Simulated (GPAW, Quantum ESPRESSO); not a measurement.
**Core-hole calculation of the Mn K edge in MnO2 (P-3m1)**

What does one-electron theory with a core hole give for the Mn K edge of MnO2 (P-3m1)?

Main program and level: Quantum ESPRESSO 7.5; X-ray absorption near-edge structure, plane-wave PAW LDA+U, one-electron final states by a Lanczos continued fraction.

### Step 1. The structure

The structure is trigonal, space group P-3m1 (No. 164). The conventional cell has a = 2.857 Å, b = 2.857 Å, c = 4.601 Å, α = 90.00°, β = 90.00°, γ = 120.00°. Nearest to Mn lie 6 O at 1.90 Å. Nearest to O lie 3 Mn at 1.90 Å. Farther neighbours and most contacts between anions are not listed.

### Step 2. The field without a hole

The ground state comes first: it tells whether the system has a gap, which decides how the excited electron is treated.

scf.in reads:

```
&control
   calculation='scf', prefix='x', pseudo_dir='../pp', outdir='tmp', tprnfor=.true.
/
&system
   ibrav=0, nat=3, ntyp=2, nbnd=16
   ecutwfc=57, ecutrho=370
   occupations='smearing', smearing='mv', degauss=0.015
   nspin=2
   starting_magnetization(1)=0.57
/
&electrons
   conv_thr=3.0e-08, electron_maxstep=120
   mixing_beta=0.3, mixing_mode='local-TF'
/
ATOMIC_SPECIES
Mn3 1.0 Mn.lda-nx-kjpaw.UPF
O 1.0 O.lda-n-kjpaw.UPF
CELL_PARAMETERS angstrom
  2.85657818 0.00000000 0.00000000
  -1.42828909 2.47386927 0.00000000
  0.00000000 0.00000000 4.60137406
ATOMIC_POSITIONS crystal
Mn3  0.00000000 0.00000000 0.50000000
O    0.33333333 0.66666667 0.70629257
O    0.66666667 0.33333333 0.29370743
K_POINTS automatic
11 11 6 0 0 0
HUBBARD (ortho-atomic)
U Mn3-3d 4
```

Mn.lda-nx-kjpaw.ld1.in reads:

```
&input
   title='Mn', zed=25., rel=1, iswitch=3, dft='PZ',
   config='[Ar] 4s2 4p0 3d5'
/
&inputp
   file_pseudopw='Mn.lda-nx-kjpaw.UPF', author='',
   lpaw=.true.,
   pseudotype=3,
   lloc=-1,
   rcloc=2.1,
   which_augfun='PSQ',
   rmatch_augfun_nc=.true.,
   nlcc=.true.,
   new_core_ps=.true.,
   rcore=1.3,
   tm=.true.,
   lgipaw_reconstruction=.true., use_paw_as_gipaw=.true.
/
6
4S  1  0  2.00  0.00  1.70  2.30  0.0
4S  1  0  0.00  4.00  1.70  2.30  0.0
4P  2  1  0.00  0.00  1.70  2.30  0.0
4P  2  1  0.00  4.00  1.70  2.30  0.0
3D  3  2  5.00  0.00  1.30  1.90  0.0
3D  3  2  0.00  0.30  1.30  1.90  0.0
```

O.lda-n-kjpaw.ld1.in reads:

```
&input
   title='O', zed=8., rel=1, iswitch=3, dft='PZ',
   config='[He] 2s2 2p4'
/
&inputp
   file_pseudopw='O.lda-n-kjpaw.UPF', author='',
   lpaw=.true.,
   pseudotype=3,
   lloc=-1,
   rcloc=1.1,
   which_augfun='PSQ',
   rmatch_augfun_nc=.true.,
   nlcc=.true.,
   new_core_ps=.true.,
   rcore=0.7,
   tm=.true.,
   lgipaw_reconstruction=.true., use_paw_as_gipaw=.true.
/
4
2S  1  0  2.00  0.00  1.00  1.30  0.0
2S  1  0  0.00  1.00  1.00  1.30  0.0
2P  2  1  4.00  0.00  0.90  1.35  0.0
2P  2  1  0.00  0.05  0.90  1.35  0.0
```

Run with:

```bash
> OMP_NUM_THREADS=1 mpirun --oversubscribe --bind-to none -np 4 pw.x -nk 4 -in scf.in > scf.out
```

The program printed:

```text
     [... banner and references ...]
using ibrav=0 with symmetry is DISCOURAGED, use correct ibrav instead

     G-vector sticks info
     --------------------

     Using Slab Decomposition

     bravais-lattice index     =            0
     lattice parameter (alat)  =       5.3982  a.u.
     unit-cell volume          =     219.4356 (a.u.)^3
     number of atoms/cell      =            3
     number of atomic types    =            2
     number of electrons       =        19.00
     number of Kohn-Sham states=           16
     kinetic-energy cutoff     =      57.0000  Ry
     charge density cutoff     =     370.0000  Ry
     scf convergence threshold =      3.0E-08
     mixing beta               =       0.3000
     number of iterations used =            8  local-TF  mixing
     Exchange-correlation= SLA  PZ   NOGX NOGC
                           (   1   1   0   0   0   0   0)
     Hubbard projectors: ortho-atomic
     Hubbard parameters of DFT+U (Dudarev formulation) in eV:
     U(Mn3-3d) =  4.0000

     Internal variables: lda_plus_u =T, lda_plus_u_kind = 0

     Internal variables: orbital_resolved =F, hub_pot_fix =F, apply_U = F

     celldm(1)=   5.398150  celldm(2)=   0.000000  celldm(3)=   0.000000
     celldm(4)=   0.000000  celldm(5)=   0.000000  celldm(6)=   0.000000

     crystal axes: (cart. coord. in units of alat)
               a(1) = (   1.000000   0.000000   0.000000 )
               a(2) = (  -0.500000   0.866025   0.000000 )
               a(3) = (   0.000000   0.000000   1.610799 )

     reciprocal axes: (cart. coord. in units 2 pi/alat)
               b(1) = (  1.000000  0.577350 -0.000000 )
               b(2) = (  0.000000  1.154701  0.000000 )
               b(3) = (  0.000000 -0.000000  0.620810 )

     PseudoPot. #1 for Mn:     Pseudo is Projector augmented-wave + core cor, Zval =  7.0

     ../pp/O.lda-n-kjpaw.UPF
     Pseudo is Projector augmented-wave + core cor, Zval =  6.0
     Shape of augmentation charge: PSQ
     Using radial grid of 1095 points,  4 beta functions with:
                l(1) =   0
                l(2) =   0
                l(3) =   1
                l(4) =   1
     Q(r) pseudized with 0 coefficients

     atomic species   valence    mass     pseudopotential
     Mn3               7.00     1.00000     Mn( 1.00)
     O                 6.00     1.00000     O ( 1.00)

     Starting magnetic structure
     atomic species   magnetization
     Mn3             0.570
     O               0.000

     12 Sym. Ops., with inversion, found

   Cartesian axes

     site n.     atom                  positions (alat units)
         1        Mn3    tau(   1) = (   0.0000000   0.0000000   0.8053996  )
         2        O      tau(   2) = (  -0.0000000   0.5773503   1.1376956  )
         3        O      tau(   3) = (   0.5000000   0.2886751   0.4731037  )

     number of k points=    84  Marzari-Vanderbilt smearing, width (Ry)=  0.0150
                       cart. coord. in units 2pi/alat
        k(    1) = (   0.0000000   0.0000000   0.0000000), wk =   0.0013774
        k(    2) = (   0.0000000   0.0000000   0.1034683), wk =   0.0027548
        k(    3) = (   0.0000000   0.0000000   0.2069366), wk =   0.0027548
        k(    4) = (   0.0000000   0.0000000  -0.3104049), wk =   0.0013774
        k(    5) = (   0.0000000   0.1049728   0.0000000), wk =   0.0082645
[...]
k(   82) = (  -0.1818182   0.4198911  -0.2069366), wk =   0.0165289
        k(   83) = (  -0.1818182   0.5248639  -0.1034683), wk =   0.0165289
        k(   84) = (  -0.1818182   0.5248639  -0.2069366), wk =   0.0165289

     Dense  grid:    26465 G-vectors     FFT dimensions: (  36,  36,  54)

     Smooth grid:    12779 G-vectors     FFT dimensions: (  25,  25,  45)

     Generating pointlists ...
     new r_m :   0.2748 (alat units)  1.4833 (a.u.) for type    1
[...]
iteration #  3     ecut=    57.00 Ry     beta= 0.30
     Davidson diagonalization with overlap
     ethr =  1.76E-03,  avg # of iterations =  2.2

     total energy              =    -201.38322944 Ry
     estimated scf accuracy    <       0.19993089 Ry

     total magnetization       =     3.00 Bohr mag/cell
     absolute magnetization    =     3.25 Bohr mag/cell

     iteration #  4     ecut=    57.00 Ry     beta= 0.30
     Davidson diagonalization with overlap
     ethr =  1.05E-03,  avg # of iterations =  1.4

     total energy              =    -201.40009941 Ry
     estimated scf accuracy    <       0.03295034 Ry

     total magnetization       =     3.00 Bohr mag/cell
     absolute magnetization    =     3.31 Bohr mag/cell

     iteration #  5     ecut=    57.00 Ry     beta= 0.30
     Davidson diagonalization with overlap
     ethr =  1.73E-04,  avg # of iterations =  5.5

     total energy              =    -201.40796928 Ry
     estimated scf accuracy    <       0.00379918 Ry

     total magnetization       =     3.00 Bohr mag/cell
     absolute magnetization    =     3.34 Bohr mag/cell

[...]
total energy              =    -201.40938581 Ry
[...]
iteration # 10     ecut=    57.00 Ry     beta= 0.30
     Davidson diagonalization with overlap
     ethr =  2.53E-08,  avg # of iterations =  5.3

     total energy              =    -201.40939251 Ry
     estimated scf accuracy    <       0.00000250 Ry

     total magnetization       =     3.00 Bohr mag/cell
     absolute magnetization    =     3.36 Bohr mag/cell

     iteration # 11     ecut=    57.00 Ry     beta= 0.30
     Davidson diagonalization with overlap
     ethr =  1.32E-08,  avg # of iterations =  1.1

     total energy              =    -201.40939267 Ry
     estimated scf accuracy    <       0.00000021 Ry

     total magnetization       =     3.00 Bohr mag/cell
     absolute magnetization    =     3.36 Bohr mag/cell

     iteration # 12     ecut=    57.00 Ry     beta= 0.30
     Davidson diagonalization with overlap
     ethr =  1.10E-09,  avg # of iterations =  2.9

     Magnetic moment per site  (integrated on atomic sphere of radius R)
     atom   1 (R=0.275)  charge=  4.0495  magn=  2.7151
     atom   2 (R=0.275)  charge=  5.2202  magn= -0.0716
     atom   3 (R=0.275)  charge=  5.2202  magn= -0.0716

     End of self-consistent calculation

     =================== HUBBARD OCCUPATIONS ===================
     ------------------------ ATOM    1 ------------------------
     Tr[ns(  1)] (up, down, total) =   4.03597  0.91175  4.94772
     Atomic magnetic moment for atom   1 =   3.12422
     SPIN  1
     eigenvalues:
[...]
eigenvectors (columns):
[...]
occupation matrix ns (before diag.):
[...]
SPIN  2
     eigenvalues:
[...]
eigenvectors (columns):
[...]
occupation matrix ns (before diag.):
[...]
0.000  0.000  0.210  0.093  0.000
       0.000 -0.000  0.093  0.194 -0.000
       0.000  0.093  0.000 -0.000  0.194

     Number of occupied Hubbard levels =    4.9477

     Number of k-points >= 100: set verbosity='high' to print the bands.

     the Fermi energy is     5.8694 ev

!    total energy              =    -201.40939274 Ry
     total all-electron energy =     -2612.137137 Ry
     estimated scf accuracy    <       0.00000002 Ry
     smearing contrib. (-TS)   =       0.00000000 Ry
     internal energy E=F+TS    =    -201.40939274 Ry

     The total energy is F=E-TS. E is the sum of the following terms:
     one-electron contribution =     -30.74189860 Ry
     hartree contribution      =      30.59904281 Ry
     xc contribution           =     -40.52900445 Ry
     ewald contribution        =     -69.04812783 Ry
     Hubbard energy            =       0.17980970 Ry
     one-center paw contrib.   =     -91.86921437 Ry

     total magnetization       =     3.00 Bohr mag/cell
     absolute magnetization    =     3.36 Bohr mag/cell

     convergence has been achieved in  12 iterations

     Forces acting on atoms (cartesian axes, Ry/au):

     atom    1 type  1   force =     0.00000000    0.00000000    0.00000000
     atom    2 type  2   force =     0.00000000   -0.00000000   -0.00751939
     atom    3 type  2   force =    -0.00000000   -0.00000000    0.00751939

     Total force =     0.010634     Total SCF correction =     0.000095

     XML data file, charge density, pseudopotentials, collected wavefunctions

=------------------------------------------------------------------------------=
   JOB DONE.
=------------------------------------------------------------------------------=
```

Elapsed: 21 s, on 4 MPI ranks of Arm Neoverse V1, shared host; peak memory 0.11 GiB.

Absorbing atoms carry a label of their own (element plus a letter or digit), as the spectrum program needs them as separate species.

The mesh shows a gap of 1.82 eV, so the hole is first treated in a charged cell, without the excited electron.

Site moments (μB): 2.72, -0.07, -0.07.

### Step 3. Spectrum without a core hole, Mn atom 1

Without a hole the spectrum is the empty density of states of the right symmetry on the absorber, weighted by matrix elements. It needs only the small cell and serves as the baseline.

The absorber has 6 O at 1.90 Å (distorted octahedral, site symmetry -3m).

xspectra.in reads:

```
&input_xspectra
   calculation='xanes_dipole', edge='K'
   prefix='x', outdir='tmp', xiabs=1, xe0=5.8467
   xonly_plot=.false., x_save_file='xanes.sav'
   xniter=3000, xcheck_conv=20, xerror=0.005
   xcoordcrys=.false., xepsilon(1)=1, xepsilon(2)=0, xepsilon(3)=0
/
&plot
   xnepoint=285, xemin=-10, xemax=45, terminator=.true., cut_occ_states=.true.
   xgamma=0.58
/
&pseudos
   filecore='../Mn.wfc'
/
&cut_occ
   cut_desmooth=0.1, cut_stepl=0.05, cut_stepu=0.05, cut_ierror=1e-5
/
7 7 4 0 0 0
```

Run with:

```bash
> OMP_NUM_THREADS=1 mpirun --oversubscribe --bind-to none -np 4 xspectra.x -nk 4 -in xspectra.in > xspectra.out
```

The program printed:

```text
     [... banner and references ...]
Reading input_file

     calculation: xanes_dipole

     xepsilon  [cartesian coordinates]:   1.000000   0.000000   0.000000

     xonly_plot: FALSE
        => complete calculation: Lanczos + spectrum plot

     filecore (core-wavefunction file): ../Mn.wfc

     main plot parameters:
        cut_occ_states: TRUE
        gamma_mode:  constant
        -> using xgamma [eV]:  0.58
        xemin [eV]: -10.00
        xemax [eV]:  45.00
        xnepoint:  285
        xe0 [eV]:   5.846700 (energy zero read in input file)

[...]
Results of STEP 1 successfully written in x_save_file
     x_save_file name:
     ->  xanes.sav
     x_save_file version:  2

     ... End STEP 1 ...

     ... Begin STEP 2 ...

     The spectrum is calculated using the following parameters:
        xe0 [eV]:    5.8467
        the occupied states are elimintate from the spectrum
        xemin [eV]: -10.00
        xemax [eV]:  45.00
        xnepoint:  285
        constant broadening parameter [eV]:    0.580
        Core level energy [eV]:  -6539.
         (from electron binding energy of neutral atoms in X-ray data booklet)

     Cross-section successfully written in xanes.dat

     ... End STEP 2 ...

                                END JOB XSpectra
```

It took 40 s on 4 MPI ranks; peak memory 0.08 GiB; 2.7 min of CPU time.

The Mn K spectrum, Mn atom 1, no core hole (energy from the lowest empty level; intensity scaled to a mean of 1 over the first 20 eV; the points at xe0, where the cut of filled states can leave a spike, are interpolated; polarised curves are means over the symmetry-equivalent atoms):

| E (eV) | isotropic | ε ⊥ c | ε ∥ c |
| --- | --- | --- | --- |
| -2.0 | 0.03 | 0.03 | 0.03 |
| -1.0 | 0.04 | 0.03 | 0.04 |
| 0.0 | 0.06 | 0.05 | 0.08 |
| 1.0 | 0.11 | 0.11 | 0.11 |
| 2.0 | 0.10 | 0.11 | 0.08 |
| 3.0 | 0.08 | 0.07 | 0.11 |
| 4.0 | 0.06 | 0.06 | 0.07 |
| 5.0 | 0.07 | 0.06 | 0.08 |
| 6.0 | 0.09 | 0.08 | 0.11 |
| 7.0 | 0.14 | 0.12 | 0.18 |
| 8.0 | 0.26 | 0.21 | 0.37 |
| 9.0 | 0.50 | 0.36 | 0.79 |
| 10.0 | 0.80 | 0.56 | 1.28 |
| 11.0 | 0.85 | 0.63 | 1.30 |
| 12.0 | 0.86 | 0.72 | 1.14 |
| 13.0 | 0.97 | 0.84 | 1.22 |
| 14.0 | 1.11 | 0.94 | 1.44 |
| 15.0 | 1.78 | 1.53 | 2.29 |
| 16.0 | 2.35 | 1.99 | 3.08 |
| 17.0 | 2.55 | 2.19 | 3.27 |
| 18.0 | 2.46 | 2.57 | 2.24 |
| 19.0 | 3.15 | 3.95 | 1.55 |
| 20.0 | 3.02 | 3.99 | 1.09 |
| 21.0 | 2.26 | 2.73 | 1.34 |
| 22.0 | 2.03 | 2.47 | 1.15 |
| 23.0 | 1.47 | 1.63 | 1.13 |
| 24.0 | 1.60 | 1.57 | 1.68 |
| 25.0 | 1.57 | 1.35 | 2.02 |
| 26.0 | 1.25 | 1.06 | 1.62 |
| 27.0 | 1.18 | 1.07 | 1.40 |
| 28.0 | 1.10 | 1.04 | 1.22 |
| 29.0 | 1.15 | 1.07 | 1.31 |
| 30.0 | 1.41 | 1.24 | 1.75 |
| 31.0 | 1.67 | 1.44 | 2.13 |
| 32.0 | 1.95 | 1.73 | 2.39 |

Main maxima below 30 eV (height): 16.6 eV (2.59), 19.5 eV (3.40) and 24.5 eV (1.64). A K edge sees empty p states. The first eV above the zero hold little dipole weight, as the lowest empty bands are of d character; the main edge, of 4p character, rises through 0.6 near 9 eV above the zero.

### Step 4. Another broadening

The final state's lifetime shortens with energy, so measured features broaden above the edge; the saved Lanczos coefficients are redrawn with a width that grows.

xspectra_plot.in reads:

```
&input_xspectra
   calculation='xanes_dipole', edge='K'
   prefix='x', outdir='tmp', xiabs=1, xe0=5.8467
   xonly_plot=.true., x_save_file='xanes.sav'
   xniter=3000, xcheck_conv=20, xerror=0.005
   xcoordcrys=.false., xepsilon(1)=1, xepsilon(2)=0, xepsilon(3)=0
/
&plot
   xnepoint=285, xemin=-10, xemax=45, terminator=.true., cut_occ_states=.true.
   gamma_mode='variable', gamma_energy(1)=4, gamma_energy(2)=25, gamma_value(1)=0.58, gamma_value(2)=4
/
&pseudos
   filecore='../Mn.wfc'
/
&cut_occ
   cut_desmooth=0.1, cut_stepl=0.05, cut_stepu=0.05, cut_ierror=1e-5
/
7 7 4 0 0 0
```

Run with:

```bash
> OMP_NUM_THREADS=1 xspectra.x -in xspectra_plot.in > xspectra_plot.out
```

The program printed:

```text
     [... banner and references ...]
Reading input_file
     -------------------------------------------------------------------------

     calculation: xanes_dipole

     xonly_plot: TRUE
        => only the spectrum plot

     main plot parameters:
        cut_occ_states: TRUE
        gamma_mode:  variable
        -> first, constant up to point ( 4.00, 0.58) [eV]
        -> then, linear up to point (25.00, 4.00) [eV]
        -> finally, constant up to xemax
        xemin [eV]: -10.00
        xemax [eV]:  45.00
        xnepoint:  285
[...]
xemin [eV]: -10.00
        xemax [eV]:  45.00
        xnepoint:  285
        energy-dependent broadening parameter:
         -> first, constant up to point ( 4.00, 0.58) [eV]
         -> then, linear up to point (25.00, 4.00) [eV]
         -> finally, constant up to xemax
        Core level energy [eV]:  -6539.
         (from electron binding energy of neutral atoms in X-ray data booklet)

     Cross-section successfully written in xanes.dat

     -------------------------------------------------------------------------
                                END JOB XSpectra
     -------------------------------------------------------------------------
[key lines of the parts left out:]
Fermi level [eV]:   4.9387
```

It took 6.2 s on 1 MPI rank; peak memory 0.05 GiB.

With a Lorentzian half width 0.58 eV up to 4 eV, rising linearly to 4 eV at 25 eV (counted from xe0, 0.9 eV below the zero used here), the maxima are 1.5 eV (0.13) and 18.7 eV (2.36).

### Step 5. Reference energy of the supercell

The photon energy needs a difference of total energies, so the cell and mesh of the coming hole run are first run without a hole.

scf.in reads:

```
&control
   calculation='scf', prefix='x', pseudo_dir='../pp', outdir='tmp', tprnfor=.true.
/
&system
   ibrav=0, nat=12, ntyp=2, nbnd=55
   ecutwfc=57, ecutrho=370
   occupations='smearing', smearing='gaussian', degauss=0.003
   nspin=2
   starting_magnetization(1)=0.57
/
&electrons
   conv_thr=1.2e-07, electron_maxstep=120
   mixing_beta=0.3, mixing_mode='local-TF'
/
ATOMIC_SPECIES
Mn 1.0 Mn.lda-nx-kjpaw.UPF
O 1.0 O.lda-n-kjpaw.UPF
CELL_PARAMETERS angstrom
  -1.42828909 -2.47386927 -4.60137406
  1.42828909 2.47386927 -4.60137406
  5.71315636 0.00000000 0.00000000
ATOMIC_POSITIONS crystal
Mn   0.75000000 0.75000000 0.00000000
Mn   0.25000000 0.25000000 0.00000000
Mn   0.75000000 0.75000000 0.50000000
Mn   0.25000000 0.25000000 0.50000000
O    0.31352038 0.98018705 0.83333333
O    0.81352038 0.48018705 0.83333333
O    0.31352038 0.98018705 0.33333333
O    0.81352038 0.48018705 0.33333333
O    0.68647962 0.01981295 0.16666667
O    0.18647962 0.51981295 0.16666667
O    0.68647962 0.01981295 0.66666667
O    0.18647962 0.51981295 0.66666667
K_POINTS automatic
4 4 4 0 0 0
HUBBARD (ortho-atomic)
U Mn-3d 4
```

Run with:

```bash
> OMP_NUM_THREADS=1 mpirun --oversubscribe --bind-to none -np 4 pw.x -nk 4 -in scf.in > scf.out
```

The program printed:

```text
     [... banner and references ...]
[banner, memory and clock lines left out]
Found identity + ( -0.5000 -0.5000 -0.0000) symmetry
     This is a supercell, fractional translations are disabled
     using ibrav=0 with symmetry is DISCOURAGED, use correct ibrav instead

     G-vector sticks info

     bravais-lattice index     =            0
     lattice parameter (alat)  =      10.2347  a.u.
[...]
atom    2 type  1   force =    -0.00000138    0.00000080   -0.00000058
     atom    3 type  1   force =    -0.00000327   -0.00000566   -0.00000000
[...]
atom   11 type  2   force =     0.00000014   -0.00000008    0.00755331
     atom   12 type  2   force =    -0.00000028    0.00000016    0.00755920

     Total force =     0.021370     Total SCF correction =     0.000938

     XML data file, charge density, pseudopotentials, collected wavefunctions
[key lines of the parts left out:]
!    total energy              =    -805.63756672 Ry
total magnetization       =    12.00 Bohr mag/cell
the Fermi energy is     5.7559 ev
convergence has been achieved in  13 iterations
```

Elapsed: 3.1 min, on 4 MPI ranks; peak memory 0.34 GiB.

Reference energy: -142159.745 eV with the cores included.

[end of part 1 of 4]

[Banner, clock and machine lines of the logs are left out without a mark of their own.]

[Logs are printed without paths, hosts, clocks, repeated set-up lines and the standing remarks that a program may print on its own settings, such as how far it seeks lower states.]

[Hosts, paths, dates, database ids (printed as entryN), source tags and the programs' standing remarks are cut or masked in the printed files.]

[Lists of maxima count a maximum above −3 eV only where it reaches 4 % of the highest in the window and stands out from its surroundings by 2 % of it (1.5 % where it reaches 55 %); shoulders and weaker maxima are passed over, and of the rest the first, up to two pre-edge ones and the few strongest are named.]
